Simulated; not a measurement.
Rows from a G0W0 calculation on CdBr2 (layers cut from the bulk crystal) (G0W0 on PBEsol, plane waves, PAW; 6×6×1 mesh, 192 empty bands, screening to 36 eV), in eV. Spin-orbit coupling is left out.

| row | Σx | Σc | Vxc | Z |
| --- | --- | --- | --- | --- |
| A | -5.99 | -3.09 | -10.29 | 0.84 |
| B | -9.35 | -2.69 | -13.40 | 0.83 |
| C | -21.54 | 2.52 | -18.13 | 0.79 |

Question: Which rows are filled states and which are empty ones, and how can one tell?

Filled: C. Empty: A and B. The sign of Σc tells: for a filled state bare exchange, which holds its interaction with itself, lies below Vxc (Σx − Vxc is -3.4 eV or lower here) and screening gives part back as a positive Σc. For an empty state Σx lies above Vxc (+4.0 eV or more) and the Coulomb hole leaves Σc negative.

Measured cost: 31 s on 4 threads of Arm Neoverse V2, shared host (G0W0, PBEsol, CdBr2, 3 atoms, k-mesh 6×6×1, cutoff 420 eV, 192 empty bands, screening cutoff 36 eV, contour deformation).

[Runs of the session that timed out or met a known fault of the program may be left out.]

[Cells called generated may have been cut or substituted from an entry of the Crystallography Open Database or the Materials Project.]

[Hosts, paths, dates, database ids (printed as entryN), source tags and the programs' standing remarks are cut or masked in the printed files.]
